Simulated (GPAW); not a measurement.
# How CuI (Marshite) absorbs and reflects light

Wanted: where CuI (Marshite) starts to absorb, how strongly, and its refractive index. The cell comes from an older database entry, whose edges can differ from later determinations, mostly by under a per cent.

Calculated with GPAW 26.7.0; DFT, LDA, plane-wave PAW (GPAW data sets), scalar-relativistic, RPA, optical limit.

The database entry behind the starting cell differs from later determinations by our own check (about 0.15 % long (mineral sample)), so it need not match the best structure at ambient conditions.

## (1) Set-up

It takes space group F-43m (No. 216, cubic). Conventional cell: a = 6.063 Å, b = 6.063 Å, c = 6.063 Å, α = 90.00°, β = 90.00°, γ = 90.00°. I has 4 Cu at 2.63 Å nearest. Nearest to Cu lie 4 I at 2.63 Å. Farther neighbours and most contacts between anions are not listed.

Structure file:

```
I Cu
1.0
     0.00000    3.03150    3.03150
     3.03150    0.00000    3.03150
     3.03150    3.03150    0.00000
I Cu
1 1
Direct
  0.00000 0.00000 0.00000
  0.75000 0.75000 0.75000
```

## (2) Bands for the response

The response needs many more empty bands than the density does.

This step: DFT, LDA, plane-wave PAW (GPAW data sets), scalar-relativistic, bands at fixed density (GPAW 26.7.0).

Contents of nscf.py:

```python
from ase.dft.bandgap import bandgap
from gpaw import GPAW, FermiDirac

calc = GPAW('gs.gpw').fixed_density(kpts={'size': (16, 16, 16), 'gamma': True}, nbands=25, convergence={'bands': 19},
                                    occupations=FermiDirac(0.001), txt='nscf.txt')
print('gap (eV)', bandgap(calc, output=None)[0])
print('direct gap (eV)', bandgap(calc, direct=True, output=None)[0])
calc.write('full.gpw', mode='all')
```

Started as:

```console
OMP_NUM_THREADS=1 python nscf.py
```

Numbers of over 12 decimals in the logs are rounded to 6 here.

The program printed:

```text
Diagonalizing LCAO Hamiltonian
Converting LCAO to pw mode
convergence criteria:
- Maximum integral of absolute [eigenst]ate change: 4e-08 eV^2 / valence electron
maximum number of iterations: 150

SCF iterations
|iter     |      energy | eigst |  dens |
|iter:   1||             | +2.06 |       |
|iter:   2||             | +0.51 |       |
|iter:   3||             | -0.94 |       |
|iter:   4||             | -2.65 |       |
|iter:   5||             | -3.99 |       |
|iter:   6||             | -5.66 |       |
|iter:   7||             | -6.97 |       |
|iter:   8||             | -8.10c|       |
SCF steps: 8
  __  _  _
 | _ |_)|_||  |
 |__||  | ||/\| - 26.7.0

Versions:
  Python: 3.12.14
  ASE:    3.29.0
  Numpy:  2.5.5
  Scipy:  1.18.1
  Libxc:  7.0.0

Input parameters:
  mode=PW(ecut=450.000000),
  convergence={'bands': 19},
  gpts=array([21, 21, 21]),
  kpts=MonkhorstPack(size=(16, 16, 16), gamma=True),
  maxiter=150,
  nbands=25,
  occupations=Occupations(name='fermi-dirac', width=0.001, fixmagmom=False),
  parallel={},
  xc=XC(name='LDA')

--- standard output ---
gap (eV) 0.954433
direct gap (eV) 0.954433
```

The job ended after 74 s (1 thread of Arm Neoverse V1, shared host; peak memory 0.25 GiB).

Read-outs, printed or worked out from the files:

* gap on the k-mesh: 0.9544 eV
* direct gap on the mesh: 0.9544 eV

## (3) Dielectric function, RPA

Local fields let the induced charge screen the field inside the cell, which as a rule lowers ε, most along directions where the density is uneven.

This step: DFT, LDA, plane-wave PAW (GPAW data sets), scalar-relativistic, RPA, optical limit (GPAW 26.7.0).

Contents of df.py:

```python
from gpaw.response.df import DielectricFunction

df = DielectricFunction('full.gpw', frequencies={'type': 'nonlinear', 'domega0': 0.03, 'omega2': 8},
                        ecut=50,
                        eta=0.1,
                        nbands=19,
                        txt='df.txt')
for direction in ['x']:
    df.get_dielectric_function(xc='RPA', direction=direction, filename=f'df_{direction}.csv')
```

Started as:

```console
OMP_NUM_THREADS=1 python df.py
```

The program printed:

```text
Using integrator: PointIntegrator
NonLinearFrequencyDescriptor(from 0.000 to 30.866 eV, 397 points)
Nonperiodic BCs:  [False False False]
Using integrator: PointIntegrator
NonLinearFrequencyDescriptor(from 0.000 to 30.866 eV, 397 points)
Nonperiodic BCs:  [False False False]

Calculating chi0 body with:
    Ground state adapter containing:
    Number of spins: 1
    Number of kpoints: 4096
    Number of irreducible kpoints: 145
    Number of completely occupied states: 9
    Number of partially occupied states: 9

    Linear response parametrization:
    q_c: [0.0, 0.0, 0.0]
    Number of frequency points: 397
    Planewave cutoff: 50.0
    Number of bands: 19
    Number of planewaves: 59
    Broadening (eta): 0.1

Integrating chi0 body.

Symmetries of q_c:
    Direct symmetries (Uq -> q): 24
    Indirect symmetries (TUq -> q): 24
In total 48 allowed symmetries.

145 groups of equivalent kpoints. 96.4599609375% reduction.

Integral kind: spectral function

Calculating chi0 optical extensions with:
    Ground state adapter containing:
    Number of spins: 1
    Number of kpoints: 4096
    Number of irreducible kpoints: 145
    Number of completely occupied states: 9
    Number of partially occupied states: 9

    Linear response parametrization:
    Number of frequency points: 397
    Planewave cutoff: 50.0
    Number of bands: 19
    Number of planewaves: 59
    Broadening (eta): 0.1
Integrating chi0 head and wings.

Symmetries of q_c:
    Direct symmetries (Uq -> q): 24
    Indirect symmetries (TUq -> q): 24
In total 48 allowed symmetries.

145 groups of equivalent kpoints. 96.4599609375% reduction.

Integral kind: spectral function wings
```

The job ended after 13 s (1 thread; peak memory 0.29 GiB).

Numbers from this step:

```
electronic dielectric constant ε∞, mean over x, y and z (by symmetry where fewer were run) : 6.355
```

The Im ε, E ∥ x has structure finer than the step of the table below, so its rows give means over 0.5 eV, whole bins alone (the curve runs from 0 to 12.3 eV). Peaks (eV: height): 2.98: 4.85, 4.29: 8.56, 6.99: 8.40.

Sum at mesh points, not converged in k; values under the direct gap are tails of Lorentzian lines. Im ε, E ∥ x against photon energy; means over each step:

```tsv
photon energy (eV)	Im ε, E ∥ x
0.5	0.0764
1.0	0.525
1.5	1.16
2.0	1.57
2.5	2.70
3.0	4.21
3.5	3.67
4.0	5.06
4.5	6.93
5.0	4.30
5.5	4.01
6.0	5.97
6.5	6.12
7.0	7.51
7.5	5.03
8.0	2.96
8.5	2.60
9.0	2.79
9.5	3.05
10.0	2.68
10.5	1.99
11.0	1.50
11.5	1.25
12.0	1.20
```

Sum at mesh points, not converged in k. Reflectivity at normal incidence, E ∥ x against photon energy; read off at these points:

```tsv
photon energy (eV)	reflectivity at normal incidence, E ∥ x (%)
0.000	18.7
0.250	18.8
0.500	19.1
0.750	19.7
1.000	20.1
1.250	21.0
1.500	20.3
1.750	21.3
2.000	20.7
2.250	22.9
2.500	23.3
2.750	25.3
3.000	24.8
3.250	22.1
3.500	22.5
3.750	22.9
4.000	25.5
4.250	32.5
4.334	33.4
4.500	31.6
4.750	25.1
5.000	20.4
5.250	18.9
5.500	19.5
5.750	24.8
6.000	28.0
6.250	27.1
6.500	25.8
6.750	32.0
7.000	39.2
7.153	42.0
7.250	38.9
7.500	43.9
7.612	45.3
7.750	42.3
8.000	33.2
8.250	30.2
8.500	27.9
8.750	22.4
9.000	23.2
9.250	23.9
9.500	26.4
9.750	30.1
10.000	33.9
10.250	33.8
10.448	35.9
10.500	35.7
10.750	34.8
11.000	34.6
11.250	30.7
11.500	31.0
11.750	25.9
12.000	23.9
12.250	24.5
```

Sum at mesh points, not converged in k; values under the direct gap are tails of Lorentzian lines. The loss function −Im 1/ε at q → 0, E ∥ x by energy loss; read off at these points:

energy loss (eV), loss function −Im 1/ε at q → 0, E ∥ x and a bar:
```
     0.00      0.000 
     0.50      0.002 
     1.00      0.011 
     1.50      0.022 #
     2.00      0.029 #
     2.50      0.040 #
     3.00      0.081 ###
     3.50      0.083 ###
     4.00      0.066 ##
     4.50      0.130 #####
     5.00      0.192 #######
     5.50      0.123 ####
     6.00      0.124 ####
     6.50      0.145 #####
     7.00      0.120 ####
     7.50      0.157 ######
     8.00      0.313 ###########
     8.50      0.374 ##############
     8.64      0.407 ###############
     9.00      0.353 #############
     9.50      0.316 ###########
    10.00      0.321 ############
    10.50      0.396 ##############
    11.00      0.515 ###################
    11.50      0.643 #######################
    11.79      0.830 ##############################
    12.00      0.748 ###########################
```

The Im ε, E ∥ x has structure finer than the step of the table below, so its rows give means over 0.5 eV, whole bins alone (the curve runs from 0 to 12.3 eV). Peaks (eV: height): without local fields 2.98: 4.84, 4.29: 9.70, 5.97: 9.44, 6.71: 10.8; with local fields 2.98: 4.85, 4.29: 8.56, 6.99: 8.40.

Sum at mesh points, not converged in k; values under the direct gap are tails of Lorentzian lines. Table of Im ε, E ∥ x by photon energy; means over each step:

```tsv
photon energy (eV)	without local fields	with local fields
0.5	0.0775	0.0764
1.0	0.520	0.525
1.5	1.14	1.16
2.0	1.56	1.57
2.5	2.73	2.70
3.0	4.20	4.21
3.5	3.70	3.67
4.0	5.59	5.06
4.5	7.84	6.93
5.0	5.29	4.30
5.5	5.95	4.01
6.0	8.83	5.97
6.5	8.94	6.12
7.0	8.75	7.51
7.5	5.03	5.03
8.0	3.50	2.96
8.5	3.64	2.60
9.0	3.86	2.79
9.5	3.35	3.05
10.0	2.25	2.68
10.5	1.59	1.99
11.0	1.29	1.50
11.5	1.15	1.25
12.0	1.14	1.20
```

At chosen wavelengths:

```tsv
wavelength (nm)	n	k	R (%)	1/α
1550	2.61	0.042	19.9	2.9 µm
800	2.64	0.213	20.6	298 nm
633	2.62	0.286	20.5	176 nm
532	2.76	0.407	22.8	104 nm
450	2.82	0.714	25.3	50 nm
365	2.53	0.739	22.2	39 nm
248	1.84	1.086	20.4	18 nm
```

Below the direct gap, k and the depth come from the tails of the Lorentzian lines, not from transitions.

Rows near the edge hang on the gap, which this functional as a rule makes too small, and phonon-assisted absorption is left out.

## (4) What came out

* electronic dielectric constant ε∞, mean over x, y and z (by symmetry where fewer were run) (RPA): 6.35

At this level (LDA, RPA) CuI has ε∞ = 6.35 and n = 2.61 at 1550 nm. On the mesh the gap is 0.95 eV and the least direct gap 0.95 eV. Local fields change the static value along x from 6.98 to 6.35 (-9 %). Excitons and phonon-assisted transitions are missing; LDA gaps are as a rule too small, which pulls the onset down and ε∞ up. Spin-orbit coupling is left out although heavy atoms are present. The curves end at 12 eV, about where the summed bands run out. In this version of GPAW the matrix elements of the optical limit are incomplete, which can lower ε − 1 by up to a tenth where first-row anions or d states rule, and shift it by more in d metals. The sum runs over mesh points 0.11 Å⁻¹ apart with no interpolation, so peaks are partly noise of the mesh; over so small a direct gap single mesh points weigh heavily, so ε∞, n and their changes from run to run can be far off. Besides steps told in other documents, this task had 2 runs with a known fault of program or setting; those not told in a step above aren't shown.

[Machine, clock and banner lines and Python warnings are left out of the logs.]

[Logs are printed without paths, hosts, clocks, repeated set-up lines and the standing remarks that a program may print on its own settings, such as how far it seeks lower states.]

[Hosts, paths, dates, database ids (printed as entryN), source tags and the programs' standing remarks are cut or masked in the printed files.]
